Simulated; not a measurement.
# Al2HgS4 (I-4): Ta_Al, q = 0, part 2 of 2

Aim: the structure, spin and electronic states of Ta_Al in Al2HgS4 (I-4) with charge 0. The model is a cell of 56 host atoms with 1 Al taken out and 1 Ta put in.

Plane-wave PAW DFT, PBEsol; relaxation and single points of a defect supercell.

So far: Starting point; Relaxing the atoms, PBEsol.

**3. Single point**

Level of this step: plane-wave PAW DFT, PBEsol; single point of a neutral defect supercell on the structure relaxed with PBEsol.

This run also reports how far each state near the gap is spread.

Contents of q0.point/input.yaml:

```yaml
crystal:
  checkpoint: "../q0.relax.run"
  host: checkpoint
basis:
  ecutwfc: 420
  xc_grid: 2
hamiltonian:
  xc: pbesol
kpoints:
  mp_grid: { grid: [1, 1, 1], shift: [0.25, 0.25, 0.25] }
scf:
  occupations: { method: fixed }
  max_iter: 100
output:
  forces: true
  eigenvalues: true
  charged_corrections:
    epsilon: [6.12, 6.12, 5.71]
    static_epsilon: [10.48, 10.48, 9.47]
    defect_position: [0.625, 0.375, 0.75]
  eigenstates: { localisation: true }
  populations: true
  band_densities: [{ bands: [v1, v1] }, { bands: [c1, c1] }]
  write_density: true
  write_potential: true
  volumetric_format: npy
checkpoint:
  read: "../q0.relax.run"
  write: "../q0.point.run"
  compress: false
  write_wavefunctions: false
  write_every: 100000
```

Command:

```
> dft run input.yaml --threads 4 --pin off --max-ram 6594MiB --backend cpu --events-out ev --progress --plain --runs-dir out
```

Numbers of over 12 decimals in the logs are rounded to 6 here.

Log:

```text
[...]
crystal.checkpoint: the structure is that of <dir>, a `relax` run, at its step 6: its result, under pbesol at a charge of 0 e; 56 atoms read, 0 with a starting moment; crystal.structure_sha256 for this input is
[...]
Crystal: 56 atoms, lattice volume = 1238.615 Å³
Basis set: ecut = 420 eV, 24211 PW (Γ), exchange–correlation on 180×180×180 points (8 copies of the dense FFT grid, shifted against one another)
Bands: 261, of which v1, the nominal top of the filled ones, is band 205 counted from 1 (204 counted from 0)
Symmetry: 1 space group operations
[...]
k-points: 1
[...]
SCF iter   1: F=—  HF=-155379.396566 eV  |F-HF|=—  |Δ(HF+E_count)|=         —  Δρ=8.61e-7  dr2=1.18e-8  ethr=9.05e-12  ⟨swp⟩=3.0  Hψ=639  notcnv=0
[...]
SCF iter   2: F=-155379.396566 eV  HF=-155379.396566 eV  |F-HF|=9.60e-10  |Δ(HF+E_count)|=  2.33e-10  Δρ=3.28e-7  dr2=2.42e-9  ethr=2.87e-12  ⟨swp⟩=8.0  Hψ=1214  notcnv=0
SCF 1 converged in 2 iterations: F = -155379.396566 eV  dr2 = 2.42e-9
[...]
SCF converged after 2 iterations
Free energy (F): -155379.396566 eV
[...]
Internal energy: -155379.396566 eV  (E = F + TS)
E sigma→0 (E₀):  -155379.396566 eV
Fermi energy:    7.520987 eV
[...]
--- Forces (eV/Å), atoms counted from 1 ---
  atom   1  Al    -0.00049291     0.00268958     0.00065916
  atom   2  Al    -0.00021512     0.00007240     0.00212657
  [... 6 atoms left out ...]
  atom   9  Al     0.00127749     0.00180026     0.00069344
  [... 4 atoms left out ...]
  atom  14  S      0.00011479    -0.00073266    -0.00030629
  [... 2 atoms left out ...]
  atom  17  Hg     0.00092858    -0.00399735    -0.00109726
  [... 12 atoms left out ...]
  atom  30  Al     0.00040894    -0.00316563     0.00067979
  [... 5 atoms left out ...]
  atom  36  Ta    -0.00147462    -0.00198462     0.00354942
  atom  37  Al     0.00108971    -0.00036091    -0.00148414
  [... 1 atom left out ...]
  atom  39  S     -0.00044997     0.00121047    -0.00102430
  [... 1 atom left out ...]
  atom  41  S     -0.00267651    -0.00110954    -0.00037729
  [... 2 atoms left out ...]
  atom  44  Al    -0.00122044    -0.00007283    -0.00063079
  [... 9 atoms left out ...]
  atom  54  S      0.00329849    -0.00295967    -0.00063671
  [... 2 atoms left out ...]
  max |Σ_I F_I| component: 5.35e-6 eV/Å
--- Band table (eV) ---
[...]
--- Löwdin populations: 56 sites ---
  site symbol       q [e]
     0     Al      2.4730
     1     Al      2.4489
  [... 6 atoms left out ...]
     8     Al      2.4640
  [... 4 atoms left out ...]
    13      S      6.3399
  [... 2 atoms left out ...]
    16     Hg     18.9086
  [... 12 atoms left out ...]
    29     Al      2.4641
  [... 5 atoms left out ...]
    35     Ta     12.4347
    36     Al      2.4640
  [... 1 atom left out ...]
    38      S      6.3399
  [... 1 atom left out ...]
    40      S      6.3396
  [... 2 atoms left out ...]
    43     Al      2.4641
  [... 9 atoms left out ...]
    53      S      6.3402
  [... 2 atoms left out ...]
  spilling = 0.009625 (of n_electrons = 410.000000)
--- Band densities, each state counted as filled ---
  window                                       electrons  max residual (eV)  cut levels
  bands: [v1, v1]                               2.000000             1.1e-9           0
  bands: [c1, c1]                               2.000000             2.2e-5           0
```

Run time: 17 s. Hardware: 4 threads of Arm Neoverse V1, shared host; peak memory 2.1 GiB.

States next to the filling edge at the first k-point, on the run's own zero (eigenstates.tsv). The participation number counts the atoms that a state is spread over, of 56; bands count from 0.

```
spin  band  energy (eV)  occupation  participation  largest share on  share
both   199        4.971        2.00           36.6               S33   0.04
both   200        5.005        2.00           35.7               S13   0.05
both   201        5.013        2.00           33.7               S28   0.05
both   202        5.025        2.00           29.4               S21   0.07
both   203        5.033        2.00           37.8               S19   0.04
both   204        7.521        2.00            5.9              Ta36   0.39
both   205        7.787        0.00            6.5              Ta36   0.37
both   206        8.165        0.00           22.8              Ta36   0.13
both   207        8.258        0.00           29.7              Ta36   0.08
both   208        8.300        0.00           30.4              Ta36   0.09
both   209        8.351        0.00           34.4              Hg10   0.06
```

Under PBEsol at one point at (¼, ¼, ¼), the highest filled state is spread over 6 of 56 atoms, and the lowest empty one, 0.27 eV above it, is spread over 7 of 56 atoms.

Valence electrons by atom (Löwdin), nearest atoms first, with the excess over far atoms of the same element, which can also hold differences between inequivalent host sites (the log counts sites from 0):

```
atom  distance from the centre (Å)  electrons  excess
Ta36                          0.01     12.435       -
 S39                          2.30      6.340  -0.096
 S54                          2.30      6.340  -0.096
 S41                          2.31      6.340  -0.097
 S14                          2.31      6.340  -0.096
Al37                          3.82      2.464  -0.002
Al44                          3.82      2.464  -0.002
Al30                          3.83      2.464  -0.002
```

Smooth density of the highest filled band in the ab plane at fractional z = 0.750, through the centre, with atoms of Al and S and Ta within 0.45 Å of it.

Ten steps, logarithmic in the rise over the least value, from '0' (0.000 Å⁻³) to '9' (0.065 Å⁻³), each cell a mean:
```
111111111111111111111111111111111111
111111111111111111111111111111111221
111111111111111111111111111111111111
111111111111111111111111111111111111
111111111111111111111111111111111111
111111111111111111111122211111111111
111111111111111111111134421111111111
111111211111111111111124443211111111
111111111111111111111112333211111111
111111111111111111111111111111111111
111111111111122111112211111111111111
111111111111233311223321111111112211
111111111111234422345542111111123332
211111111111123423457872011111124443
211111111111111112346998522111112343
111111111111111111111489964321111112
111111111111111111111157764322111111
111111111111111111111124543211111111
111111111111111111111113331111111111
111111111111111111111111344321111111
111111111111111111111111344321111111
111111111111111111111111222221111111
111111111111111111111111111111111111
111111111111111111111111111111111111
```
Columns run along a (12.8 Å), rows up along b (12.8 Å). Atoms in or near the plane, at fractional coordinates: Al at (0.12, 0.37), S at (0.20, 0.20), S at (0.43, 0.43), Al at (0.12, 0.87), S at (0.20, 0.70), S at (0.43, 0.93), Ta at (0.62, 0.37), S at (0.70, 0.20), S at (0.93, 0.43), Al at (0.63, 0.87), S at (0.71, 0.71), S at (0.93, 0.93).

Smooth density of the lowest empty band in the ab plane at fractional z = 0.750, through the centre, with atoms of Al and S and Ta within 0.45 Å of it.

Ten steps, logarithmic in the rise over the least value, from '0' (0.00 Å⁻³) to '9' (0.44 Å⁻³), each cell a mean:
```
000000000000000000000000000000000000
000000000000000000000000000000000000
000000000000000000000000000000000000
000000000000000000000000000000000000
000000000000000000000000000000000000
000000000000000000000000000000000000
000000000000000000000011100000000000
000000000000000000000012321000000000
000000000000000000000001222100000000
000000000000000000000000000000000000
000000000000112100000000000000000000
000000000000134430011012210000001000
000000000000024530134235542100012200
000000000000001100136669974200013310
000000000001122101235668974200001221
000000000001122101468986631000000000
000000000000111000257874553100000000
000000000000000000123442121000000000
000000000000000000000111012100000000
000000000000000000000011035421000000
000000000000000000001122124431000000
000000000000000000001121001211000000
000000000000000000000111000000000000
000000000000000000000000000000000000
```
Columns run along a (12.8 Å), rows up along b (12.8 Å). Atoms in or near the plane, at fractional coordinates: Al at (0.12, 0.37), S at (0.20, 0.20), S at (0.43, 0.43), Al at (0.12, 0.87), S at (0.20, 0.70), S at (0.43, 0.93), Ta at (0.62, 0.37), S at (0.70, 0.20), S at (0.93, 0.43), Al at (0.63, 0.87), S at (0.71, 0.71), S at (0.93, 0.93).

Valence density in the ab plane at fractional z = 0.750, through the centre, with atoms of Al and S and Ta within 0.45 Å of it. It is the smooth field of the valence electrons, not physical close to the nuclei.

Ten steps, logarithmic in the rise over the least value, from '0' (0.0 e/Å³) to '9' (4.0 e/Å³), each cell a mean:
```
543222210001356766543222110001356767
654322321001356667654322321001356667
654211222101235666654212222101235666
433222222100112344433222222100012344
112344443100000111112344443100000111
002356665310000000002356665310000000
001357666531000000001357666531000000
001356667642000000001356667642000000
001235666542000000000235666542000000
000012344321000000000012344321000000
000001111000112221000000111000122321
321111000001245554311111100001245665
543222110001357766543443211001356766
654322321001356667656898532101256667
654211221101245666668999952100135666
433222222100113444446999962100012344
122344442100000112223577753100000111
002356665310000000012456664310000000
002357666531000000002467766531000000
001356667642000000001356667641000000
001235666542000000001245666531000000
000012344321000000000113344321000000
000001111000122321000001111100122321
321011000001245654321000000001245664
```
Columns run along a (12.8 Å), rows up along b (12.8 Å). Atoms in or near the plane, at fractional coordinates: Al at (0.12, 0.37), S at (0.20, 0.20), S at (0.43, 0.43), Al at (0.12, 0.87), S at (0.20, 0.70), S at (0.43, 0.93), Ta at (0.62, 0.37), S at (0.70, 0.20), S at (0.93, 0.43), Al at (0.63, 0.87), S at (0.71, 0.71), S at (0.93, 0.93).

From the caveats of place-levels on the PBEsol run of this state at one point at (¼, ¼, ¼), each cut to its opening words:

- charge 0: a band-filling correction moves a carrier to the host's band edge, which changes its energy by -0.073 eV
- charge 0: its displacements don't fall off away from the defect: farther atoms stand 0.041 Å off the host's places

**4. What came out**

| Item | Value |
| --- | --- |
| charge | 0 |
| total moment | none, the run has no spin polarisation |
| energy gained in the first finished relaxation of this state as set up | 1.23 eV, from the randomly displaced start |
| largest displacement from the ideal sites | 0.10 Å |
| neighbours of Ta36 | S 2.30, S 2.30, S 2.30, S 2.30, Al 3.83, Al 3.83, Al 3.83, Al 3.83, Hg 3.85, Hg 3.85, Hg 3.85, Hg 3.85 Å |
| move of Ta36 off its site | 0.00 Å |
| highest filled state at the first k-point | spread over 6 of 56 atoms |
| lowest empty state at the first k-point | 0.27 eV above it, spread over 7 of 56 atoms |

In words: At charge 0 the cell relaxes by 1.23 eV from its start (a figure that depends in part on that start) in its first finished relaxation; after the last one (PBEsol) atoms stand up to 0.10 Å from the ideal sites; at the first k-point the highest filled state is spread over 6 of 56 atoms and the lowest empty one lies 0.27 eV above it. place-levels (PBEsol) holds charge 0 at 0 μB, and puts (+1/0) at 2.16 eV (with band filling) (no change of the lowest state) and (0/−1) at 2.14 eV (with band filling) (no change of the lowest state) above the valence top, with a gap of 2.14 eV. The energy fell by 1.230 eV from the randomly displaced start; against the sites as typed, Hg17 ends farthest off, by 0.10 Å, once the mean shift is taken out. Under PBEsol at one point at (¼, ¼, ¼), the place-levels run that reads this state adds a band-filling term of -0.07 eV, which it does where it finds carriers beyond a band edge of the host. Filled and empty levels lie under 1 eV apart, and no spin-polarised run was made, so a triplet could lie lower. Keep in mind: one k-point off the zone centre stands for the whole zone; PBEsol makes the gap too small and tends to spread out bound carriers; spin–orbit coupling, which can matter with heavy atoms, is left out.

[Logs are printed without paths, hosts, clocks, repeated set-up lines and the standing remarks that a program may print on its own settings, such as how far it seeks lower states.]

[Hosts, paths, dates, database ids (printed as entryN), source tags and the programs' standing remarks are cut or masked in the printed files.]

[A defect's name tells the site on which it was built; relaxed atoms can leave that site.]

[For some hosts the program warned that the k-mesh of the response run may be too coarse for force constants and the static dielectric constant; such warnings are not shown here.]
